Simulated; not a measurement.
# Ca3GeN (Pm-3m): vibrational entropy S against temperature, fitted and tested on a withheld row

System: Ca3GeN (Pm-3m), 3 Ca, 1 Ge and 1 N in the cell. Cell as run: a = 4.755, b = 4.755, c = 4.755 Å, angles 90.0, 90.0, 90.0°, 5 atoms. From the study “Ca3GeN (Pm-3m): phonons and vibrational spectra”.

Method: DFT PBEsol, scalar-relativistic, plane waves, PAW; PAW set soft_1. Settings shared by all rows: cutoff 420 eV, 8×8×8 k-mesh, 2×2×2 q-mesh, Methfessel-Paxton occupations, smearing width 0.2 eV, PAW set soft 1. The phonon runs are without spin polarisation, although the cell has an odd electron count. These are harmonic frequencies at zero temperature: anharmonic shifts, linewidths and thermal expansion are left out.

Harmonic thermodynamic functions per atom, from the density of states. Interpolated from a 2×2×2 q mesh.

Results; the value marked ? is withheld:

```csv
temperature (K),vibrational entropy S (J/mol-atom/K)
0,0.00
50,3.15
100,10.47
200,22.78
300,31.63
400,?
500,43.66
600,48.09
700,51.85
800,55.13
900,58.04
1000,60.64
```

Fit the rows given and predict the vibrational entropy S at temperature = 400 K.

**Law.** At high temperature the harmonic entropy is S = 3R [ln(T/θ₀) + 1] + b/T², with kθ₀ the geometric mean of ħω, so S − 3R ln T is a straight line in 1/T² (3R = 24.943 J/(mol K), T in K). Only rows from 300 K up are used. In symbols, S − 3R ln T = c0 + c1 (10⁴/T²), with vibrational entropy S in J/mol-atom/K.

**Fit.** Least squares on 7 rows: the means are 0.0338953 for 10⁴/T² and -111.418 for S − 3R ln T; the sums about the means are Sxx = 0.00758787 and Sxy = 0.0765022. So c1 = Sxy/Sxx = 10.0822 and c0 = -111.418 − c1 × 0.0338953 = -111.76.

```
temperature (K)    10⁴/T²  S − 3R ln T  computed     fit  computed − fit
            300   0.11111    -110.6417     31.63  31.632          -0.002
            500      0.04    -111.3535     43.66  43.657           0.003
            600  0.027778    -111.4712     48.09  48.081           0.009
            700  0.020408    -111.5562     51.85  51.852          -0.002
            800  0.015625    -111.6069     55.13  55.134          -0.004
            900  0.012346    -111.6349     58.04  58.039           0.001
           1000      0.01    -111.6629     60.64  60.644          -0.004
```

The intercept is 3R (1 − ln θ₀), so θ₀ = exp(1 − c0/3R) = 240 K, or 167 cm⁻¹.

**Prediction.** At temperature = 400 K, 10⁴/T² = 0.0625, the fit gives S − 3R ln T = -111.1299, so the law predicts 38.318 J/mol-atom/K. The computed value is 38.33 J/mol-atom/K, 0.012 above the prediction (under 0.1 % of it). The row lies between fitted rows, so this is an interpolation.

Cost of the run (DFPT phonons, PBEsol, Ca3GeN, 5 atoms, k-mesh 8×8×8, cutoff 420 eV, q-mesh 2×2×2): 3.5 min of wall time on 4 threads of AMD EPYC 7R43 (Zen 3), shared host.

[Logs are printed without paths, hosts, clocks, repeated set-up lines and the standing remarks that a program may print on its own settings, such as how far it seeks lower states.]

[Hosts, paths, dates, database ids (printed as entryN), source tags and the programs' standing remarks are cut or masked in the printed files.]
